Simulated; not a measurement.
# Charge state 0 of Mg_i (4-fold void) in MgSc2S4 (Fd-3m)

Wanted: the geometry of Mg_i (4-fold void) at charge 0 in MgSc2S4 (Fd-3m), and the states that it brings. We take a cell of 56 host atoms with 1 Mg put in.

Program: an electronic-structure code. Level of theory: plane-wave PAW DFT, PBEsol; relaxation and single points of a defect supercell. Results are calculated unless marked as measured.

### 1. The structure

The cell holds 57 atoms: 9 Mg, 16 Sc and 32 S. Cell: a = 10.581 Å, b = 10.581 Å, c = 10.581 Å, α = 90.0°, β = 90.0°, γ = 90.0°. It derives from MgSc2S4 (space group Fd-3m). Nearest the centre at fractional (0.162, 0.125, 0.088): Mg57 at 0.00 Å, Mg5 at 2.36 Å, Mg1 at 2.36 Å, S25 at 2.36 Å, S49 at 2.36 Å, S53 at 2.79 Å, S46 at 2.79 Å, S37 at 3.16 Å.

The host's dielectric constants go in as inputs: 6.61 for the electrons alone, 15.67 with the ions, from a response run on this crystal (DFPT, PBEsol) at that run's own cell.

The cell's shortest repeat is 10.6 Å.

### 2. Relaxation, PBEsol

Each atom starts 0.05 Å or so off its site in a random direction: a symmetric start keeps its symmetry, and would miss off-centre moves and Jahn–Teller distortions. Forces are taken at one point at (¼, ¼, ¼).

q0.relax/input.yaml

```yaml
crystal:
  lattice:
    - [10.58071308, 0.0, 0.0]
    - [0.0, 10.58071308, 0.0]
    - [0.0, 0.0, 10.58071308]
  atoms:
    - { symbol: Mg, position: [0.0, 0.0, 0.0] }
    - { symbol: Mg, position: [0.0, 0.5, 0.5] }
    - { symbol: Mg, position: [0.5, 0.0, 0.5] }
    - { symbol: Mg, position: [0.5, 0.5, 0.0] }
    - { symbol: Mg, position: [0.25, 0.25, 0.25] }
    - { symbol: Mg, position: [0.25, 0.75, 0.75] }
    - { symbol: Mg, position: [0.75, 0.25, 0.75] }
    - { symbol: Mg, position: [0.75, 0.75, 0.25] }
    - { symbol: Sc, position: [0.125, 0.125, 0.625] }
    - { symbol: Sc, position: [0.125, 0.625, 0.125] }
    - { symbol: Sc, position: [0.625, 0.125, 0.125] }
    - { symbol: Sc, position: [0.625, 0.625, 0.625] }
    - { symbol: Sc, position: [0.375, 0.375, 0.625] }
    - { symbol: Sc, position: [0.375, 0.875, 0.125] }
    - { symbol: Sc, position: [0.875, 0.375, 0.125] }
    - { symbol: Sc, position: [0.875, 0.875, 0.625] }
    - { symbol: Sc, position: [0.375, 0.125, 0.875] }
    - { symbol: Sc, position: [0.375, 0.625, 0.375] }
    - { symbol: Sc, position: [0.875, 0.125, 0.375] }
    - { symbol: Sc, position: [0.875, 0.625, 0.875] }
    - { symbol: Sc, position: [0.125, 0.375, 0.875] }
    - { symbol: Sc, position: [0.125, 0.875, 0.375] }
    - { symbol: Sc, position: [0.625, 0.375, 0.375] }
    - { symbol: Sc, position: [0.625, 0.875, 0.875] }
    - { symbol: S, position: [0.38308278, 0.11691722, 0.11691722] }
    - { symbol: S, position: [0.38308278, 0.61691722, 0.61691722] }
    - { symbol: S, position: [0.88308278, 0.11691722, 0.61691722] }
    - { symbol: S, position: [0.88308278, 0.61691722, 0.11691722] }
    - { symbol: S, position: [0.36691722, 0.36691722, 0.86691722] }
    - { symbol: S, position: [0.36691722, 0.86691722, 0.36691722] }
    - { symbol: S, position: [0.86691722, 0.36691722, 0.36691722] }
    - { symbol: S, position: [0.86691722, 0.86691722, 0.86691722] }
    - { symbol: S, position: [0.36691722, 0.13308278, 0.63308278] }
    - { symbol: S, position: [0.36691722, 0.63308278, 0.13308278] }
    - { symbol: S, position: [0.86691722, 0.13308278, 0.13308278] }
    - { symbol: S, position: [0.86691722, 0.63308278, 0.63308278] }
    - { symbol: S, position: [0.11691722, 0.11691722, 0.38308278] }
    - { symbol: S, position: [0.11691722, 0.61691722, 0.88308278] }
    - { symbol: S, position: [0.61691722, 0.11691722, 0.88308278] }
    - { symbol: S, position: [0.61691722, 0.61691722, 0.38308278] }
    - { symbol: S, position: [0.38308278, 0.38308278, 0.38308278] }
    - { symbol: S, position: [0.38308278, 0.88308278, 0.88308278] }
    - { symbol: S, position: [0.88308278, 0.38308278, 0.88308278] }
    - { symbol: S, position: [0.88308278, 0.88308278, 0.38308278] }
    - { symbol: S, position: [0.13308278, 0.36691722, 0.63308278] }
    - { symbol: S, position: [0.13308278, 0.86691722, 0.13308278] }
    - { symbol: S, position: [0.63308278, 0.36691722, 0.13308278] }
    - { symbol: S, position: [0.63308278, 0.86691722, 0.63308278] }
    - { symbol: S, position: [0.13308278, 0.13308278, 0.86691722] }
    - { symbol: S, position: [0.13308278, 0.63308278, 0.36691722] }
    - { symbol: S, position: [0.63308278, 0.13308278, 0.36691722] }
    - { symbol: S, position: [0.63308278, 0.63308278, 0.86691722] }
    - { symbol: S, position: [0.11691722, 0.38308278, 0.11691722] }
    - { symbol: S, position: [0.11691722, 0.88308278, 0.61691722] }
    - { symbol: S, position: [0.61691722, 0.38308278, 0.61691722] }
    - { symbol: S, position: [0.61691722, 0.88308278, 0.11691722] }
    - { symbol: Mg, position: [0.161988, 0.125, 0.088012] }
  host:
    repeats: [1, 1, 1]
    atoms:
      - { symbol: Mg, position: [0.0, 0.0, 0.0] }
      - { symbol: Mg, position: [0.0, 0.5, 0.5] }
      # ... 54 more atoms of the perfect host
basis:
  ecutwfc: 420
  xc_grid: 2
hamiltonian:
  xc: pbesol
kpoints:
  mp_grid: { grid: [1, 1, 1], shift: [0.25, 0.25, 0.25] }
scf:
  occupations: { method: fixed }
  max_iter: 80
output:
  forces: true
  charged_corrections:
    epsilon: 6.61
    static_epsilon: 15.67
    defect_position: [0.161988, 0.125, 0.088012]
relax:
  f_tol: 0.02
  max_steps: 80
  random_displacement: { amplitude: 0.05, seed: 4861 }
checkpoint:
  write: "../q0.relax.run"
  compress: false
  write_wavefunctions: true
  write_every: 100000
```

Launch:

```
$ dft run input.yaml --threads 4 --pin off --max-ram 14131MiB --backend cpu --events-out ev --progress --plain --runs-dir out
```

Numbers of over 12 decimals in the logs are rounded to 6 here.

Output:

```text
[... repeated set-up lines and file paths are left out, and long positions are rounded to six places ...]
Engine: dft, x86_64-unknown-linux-gnu
Pseudopotentials: kind: paw
Pseudopotential: Mg, paw, valence charge 10, recommended cutoff 420 eV (normal), Mg.paw
Pseudopotential: Sc, paw, valence charge 11, recommended cutoff 420 eV (normal), Sc.paw
Pseudopotential: S, paw, valence charge 6, recommended cutoff 420 eV (normal), S.paw
Functional definition: PBEsol
  exchange = pbesol_x
  correlation = pbesol_c
Crystal: 57 atoms, lattice volume = 1184.527 Å³
Basis set: ecut = 420 eV, 23031 PW (Γ), exchange–correlation on 144×144×144 points (8 copies of the dense FFT grid, shifted against one another)
Bands: 286, of which v1, the nominal top of the filled ones, is band 229 counted from 1 (228 counted from 0)
Symmetry: 1 space group operations
k-points: 1
Non-local potential: Mg, projectors of the file, l = 0: 3, l = 1: 2, l = 2: 1
Non-local potential: Sc, projectors of the file, l = 0: 3, l = 1: 2, l = 2: 3, l = 3: 1
Non-local potential: S, projectors of the file, l = 0: 2, l = 1: 2, l = 2: 2
PAW form: soft (Blöchl's): semilocal exchange-correlation on the pseudo side does not see the compensation charge
PAW frozen core: Mg, regenerated for the run's functional, and the local potential with it (the file was generated under x = pbe(κ = 0.804, μ = 0.219515), c = pbe(β = 0.066725))
PAW frozen core: Sc, regenerated for the run's functional, and the local potential with it (the file was generated under x = pbe(κ = 0.804, μ = 0.219515), c = pbe(β = 0.066725))
PAW frozen core: S, regenerated for the run's functional, and the local potential with it (the file was generated under x = pbe(κ = 0.804, μ = 0.219515), c = pbe(β = 0.066725))
PAW one-centre angular grid: Mg, 110 points (default); XC on 64 Gauss nodes
PAW one-centre angular grid: Sc, 590 points (default); XC on 64 Gauss nodes
PAW one-centre angular grid: S, 110 points (default); XC on 64 Gauss nodes
Initial density: superposition of atomic densities (neutral atoms: chi_scale 0, normalization atom), corrected by the library's trained network
Initial wavefunctions: pseudopotential atomic-orbital guess
Functional: x = pbesol(κ = 0.804, μ = 0.123457), c = pbesol(β = 0.046)
SCF iter   1: F=—  HF=-79406.312976 eV  |F-HF|=—  |Δ(HF+E_count)|=         —  Δρ=6.31e-3  dr2=1.07e0  ethr=1.77e-3  ⟨swp⟩=6.0  Hψ=821  notcnv=0  defer=53
preconditioner: auto → Resta (q_TF=auto, 2.329 Å⁻¹)  ε∞=6.2  [insulator: Δε(μ)=0.347 eV  Ē_g=7.599 eV  n_scr=250 (ndim 8)  ℏωp=17.3 eV  f_vac=0.021  ε∞_Penn≈6.2]
SCF iter   2: F=—  HF=-79406.095041 eV  |F-HF|=—  |Δ(HF+E_count)|=   2.18e-1  Δρ=2.77e-3  dr2=1.37e-1  ethr=2.35e-4  ⟨swp⟩=2.0  Hψ=404  notcnv=0  defer=55
SCF iter   3: F=—  HF=-79406.060530 eV  |F-HF|=—  |Δ(HF+E_count)|=   3.45e-2  Δρ=9.84e-4  dr2=1.63e-2  ethr=3.00e-5  ⟨swp⟩=3.0  Hψ=417  notcnv=0  defer=55
SCF iter   4: F=—  HF=-79406.058708 eV  |F-HF|=—  |Δ(HF+E_count)|=   1.82e-3  Δρ=3.67e-4  dr2=2.01e-3  ethr=3.57e-6  ⟨swp⟩=3.0  Hψ=366  notcnv=0  defer=55
SCF iter   5: F=—  HF=-79406.059597 eV  |F-HF|=—  |Δ(HF+E_count)|=   8.89e-4  Δρ=1.65e-4  dr2=7.59e-4  ethr=4.39e-7  ⟨swp⟩=2.0  Hψ=499  notcnv=0  defer=55
SCF iter   6: F=—  HF=-79406.059547 eV  |F-HF|=—  |Δ(HF+E_count)|=   5.06e-5  Δρ=5.10e-5  dr2=5.00e-5  ethr=1.66e-7  ⟨swp⟩=2.0  Hψ=448  notcnv=0  defer=55
SCF iter   7: F=-79406.059566 eV  HF=-79406.059565 eV  |F-HF|=8.30e-7  |Δ(HF+E_count)|=   1.83e-5  Δρ=1.90e-5  dr2=7.89e-6  ethr=2.18e-9  ⟨swp⟩=6.0  Hψ=914  notcnv=0
SCF 1 converged in 7 iterations: F = -79406.059566 eV  dr2 = 7.89e-6
  greatest PAW one-centre occupation: 1.000 electrons in one spin orbital (limit 2), on the Mg atom at site 0 (counted from 0), in its partial waves of l = 0
relax step   1: F+E_penalty+E_count = -79406.05956600 eV  Δ(F+E_penalty+E_count) = +0.000e0 eV  max|allowed force component| = 3.183e0 eV/Å  Δτ_max = 0.0000 Å  (7 SCF iters, dr2 threshold 1.00e-5 eV, accepted)
[... the SCF cycles and remarks between the steps are left out from here to the last step ...]
relax step   2: F+E_penalty+E_count = -79407.80713871 eV  Δ(F+E_penalty+E_count) = -1.748e0 eV  max|allowed force component| = 1.532e0 eV/Å  Δτ_max = 0.1948 Å  (6 SCF iters, dr2 threshold 1.00e-4 eV, accepted)
relax step   3: F+E_penalty+E_count = -79408.36949824 eV  Δ(F+E_penalty+E_count) = -5.624e-1 eV  max|allowed force component| = 4.925e-1 eV/Å  Δτ_max = 0.1948 Å  (6 SCF iters, dr2 threshold 1.00e-4 eV, accepted)
relax step   4: F+E_penalty+E_count = -79408.53880825 eV  Δ(F+E_penalty+E_count) = -1.693e-1 eV  max|allowed force component| = 2.271e-1 eV/Å  Δτ_max = 0.2000 Å  (7 SCF iters, dr2 threshold 2.51e-5 eV, accepted)
relax step   5: F+E_penalty+E_count = -79408.56940660 eV  Δ(F+E_penalty+E_count) = -3.060e-2 eV  max|allowed force component| = 3.011e-2 eV/Å  Δτ_max = 0.1518 Å  (6 SCF iters, dr2 threshold 5.33e-6 eV, accepted)
SCF iter   1: F=—  HF=-79408.569577 eV  |F-HF|=—  |Δ(HF+E_count)|=         —  Δρ=2.34e-4  dr2=5.58e-4  ethr=1.51e-6  ⟨swp⟩=5.0  Hψ=605  notcnv=0  defer=55
SCF iter   2: F=—  HF=-79408.569503 eV  |F-HF|=—  |Δ(HF+E_count)|=   7.42e-5  Δρ=1.22e-4  dr2=1.19e-4  ethr=1.22e-7  ⟨swp⟩=2.0  Hψ=510  notcnv=0  defer=55
SCF iter   3: F=—  HF=-79408.569502 eV  |F-HF|=—  |Δ(HF+E_count)|=   1.34e-6  Δρ=3.51e-5  dr2=2.62e-5  ethr=2.61e-8  ⟨swp⟩=2.0  Hψ=463  notcnv=0  defer=52
SCF iter   4: F=—  HF=-79408.570006 eV  |F-HF|=—  |Δ(HF+E_count)|=   5.04e-4  Δρ=1.08e-5  dr2=2.33e-6  ethr=5.71e-9  ⟨swp⟩=2.0  Hψ=463  notcnv=0  defer=52
SCF iter   5: F=—  HF=-79408.570006 eV  |F-HF|=—  |Δ(HF+E_count)|=   7.08e-7  Δρ=5.50e-6  dr2=9.03e-7  ethr=5.08e-10  ⟨swp⟩=2.0  Hψ=438  notcnv=0  defer=52
SCF iter   6: F=—  HF=-79408.570006 eV  |F-HF|=—  |Δ(HF+E_count)|=   5.46e-8  Δρ=2.29e-6  dr2=1.56e-7  ethr=1.97e-10  ⟨swp⟩=2.0  Hψ=409  notcnv=0  defer=52
SCF iter   7: F=-79408.570006 eV  HF=-79408.570006 eV  |F-HF|=1.18e-8  |Δ(HF+E_count)|=   3.34e-8  Δρ=1.08e-6  dr2=3.26e-8  ethr=2.18e-11  ⟨swp⟩=4.0  Hψ=922  notcnv=0
SCF 6 converged in 7 iterations: F = -79408.570006 eV  dr2 = 3.26e-8
relax step   6: F+E_penalty+E_count = -79408.57000635 eV  Δ(F+E_penalty+E_count) = -5.998e-4 eV  max|allowed force component| = 2.044e-3 eV/Å  Δτ_max = 0.0095 Å  (7 SCF iters, accepted)
NSCF: frozen V_eff on 1 k-points
the band table was solved once a step of the walk had ended and its energy, with any forces and stress, was formed, with the checks that follow a solve (1197 applications of the Hamiltonian). They found nothing against the state; [...]
SCF converged after 7 iterations
Free energy (F): -79408.570006 eV
Harris-Foulkes:  -79408.570006 eV  (|F-HF|=1.18e-8)
Internal energy: -79408.570006 eV  (E = F + TS)
E sigma→0 (E₀):  -79408.570006 eV
Fermi energy:    7.894081 eV
--- Per-component energies (eV) ---
  E_band       = -6070.166411
  E_kinetic    = 8325.860378
  E_local      = -34890.161653  (includes V_loc(G=0)·N_el)
  E_nonlocal   = 3075.875787
  E_hartree    = 12446.401686
  E_xc         = -5029.780561
  E_vxc        = -5243.151424  (∫ρ·V_xc dr)
  E_paw        = -36123.507919  (= ΣΔE_a)
  E_vpaw       = -2231.399931  (= ΣTr[D̂ρ^β])
  E_aug_tail   = 0.000186  (compensation charges beyond the density's cutoff)
  E_ewald      = -27217.834449
  E_core_change = 4.576539  (= ΣΔE_core)
  E_smearing   = -0.000000  (= −TS)
  E_closure    = -0.000000  (closes the sum)
  Σ components = -79408.570006   (vs F -79408.570006, Δ=0.00e0)
--- Forces (eV/Å), atoms counted from 1 ---
  atom   1  Mg     0.00000743    -0.00027553    -0.00204323
  atom   2  Mg     0.00045407    -0.00041384    -0.00047152
  [... 2 atoms left out ...]
  atom   5  Mg     0.00173879     0.00055211     0.00014692
  [... 11 atoms left out ...]
  atom  17  Sc    -0.00078908     0.00019222     0.00112832
  [... 7 atoms left out ...]
  atom  25  S     -0.00026157     0.00021037     0.00002081
  [... 9 atoms left out ...]
  atom  35  S     -0.00004428    -0.00051443    -0.00013382
  [... 1 atom left out ...]
  atom  37  S      0.00043502     0.00050792    -0.00013462
  [... 8 atoms left out ...]
  atom  46  S     -0.00028517     0.00027315    -0.00013439
  [... 2 atoms left out ...]
  atom  49  S      0.00021290    -0.00005766    -0.00000050
  [... 3 atoms left out ...]
  atom  53  S      0.00037050    -0.00009577     0.00029906
  [... 3 atoms left out ...]
  atom  57  Mg    -0.00059982    -0.00006598     0.00075331
  max |Σ_I F_I| component: 4.22e-5 eV/Å
--- Band table (eV) ---
  k-point 0: bands = ["-68.8035", "-68.3762", "-68.3761", "-68.0932", [... 278 left out ...] "10.2682", "10.3189", "10.3190", "10.3384"]
--- Relaxed structure (6 steps of the walk, 6 accepted, 0 SCFs on fresh bases) ---
  F+E_penalty+E_count = -79408.57000635 eV   max|allowed force component| = 2.044e-3 eV/Å
  atoms:
    - { symbol: Mg, position: [-0.022591, -0.022839, -0.023829] }
    - { symbol: Mg, position: [0.004209, 0.501335, 0.500184] }
    [... 2 atoms left out ...]
    - { symbol: Mg, position: [0.273758, 0.273582, 0.272475] }
    [... 11 atoms left out ...]
    - { symbol: Sc, position: [0.375650, 0.125378, 0.874235] }
    [... 7 atoms left out ...]
    - { symbol: S, position: [0.373436, 0.122137, 0.120989] }
    [... 9 atoms left out ...]
    - { symbol: S, position: [0.877907, 0.128689, 0.127521] }
    [... 1 atom left out ...]
    - { symbol: S, position: [0.122378, 0.122082, 0.371993] }
    [... 8 atoms left out ...]
    - { symbol: S, position: [0.128961, 0.877610, 0.127507] }
    [... 2 atoms left out ...]
    - { symbol: S, position: [0.128896, 0.128616, 0.876469] }
    [... 3 atoms left out ...]
    - { symbol: S, position: [0.122395, 0.373154, 0.120944] }
    [... 3 atoms left out ...]
    - { symbol: Mg, position: [0.125730, 0.125390, 0.124161] }
```

Elapsed: 80 s, on 4 threads of Intel Xeon Platinum 8375C at 2.90GHz (Ice Lake), shared host; peak memory 2.1 GiB.

Relaxation path:

| step | energy less that of the first step (eV) | largest force component (eV/Å) |
| --- | --- | --- |
| 1 | 0.0000 | 3.1828 |
| 2 | -1.7476 | 1.5319 |
| 3 | -2.3099 | 0.4925 |
| 4 | -2.4792 | 0.2271 |
| 5 | -2.5098 | 0.0301 |
| 6 | -2.5104 | 0.0020 |

The atoms that moved most (Å, from the sites as typed, ahead of the random displacement, the mean shift of all atoms taken out):

| atom | dx | dy | dz | length |
| --- | --- | --- | --- | --- |
| Mg57 | -0.384 | 0.000 | 0.384 | 0.543 |
| Mg1 | -0.239 | -0.246 | -0.251 | 0.425 |
| Mg5 | 0.251 | 0.245 | 0.239 | 0.425 |
| S32 | -0.141 | -0.148 | -0.156 | 0.257 |
| S41 | 0.155 | 0.148 | 0.141 | 0.257 |
| S37 | 0.058 | 0.051 | -0.116 | 0.139 |
| S35 | 0.116 | -0.051 | -0.058 | 0.139 |
| S53 | 0.058 | -0.109 | 0.044 | 0.131 |

The largest force component ends at 0.0020 eV/Å, within the tolerance of 0.02 eV/Å. The energy fell by 2.51 eV, counted from the randomly displaced start.

Neighbours of Mg57 at the end:

| atom | distance (Å) |
| --- | --- |
| S49 | 2.621 |
| S25 | 2.621 |
| S53 | 2.622 |
| S46 | 2.622 |
| S35 | 2.623 |
| S37 | 2.623 |
| Mg5 | 2.716 |
| Mg1 | 2.716 |

(Continued in part 2 of 2.)

[Logs are printed without paths, hosts, clocks, repeated set-up lines and the standing remarks that a program may print on its own settings, such as how far it seeks lower states.]

[Hosts, paths, dates, database ids (printed as entryN), source tags and the programs' standing remarks are cut or masked in the printed files.]

[A defect's name tells the site on which it was built; relaxed atoms can leave that site.]

[For some hosts the program warned that the k-mesh of the response run may be too coarse for force constants and the static dielectric constant; such warnings are not shown here.]
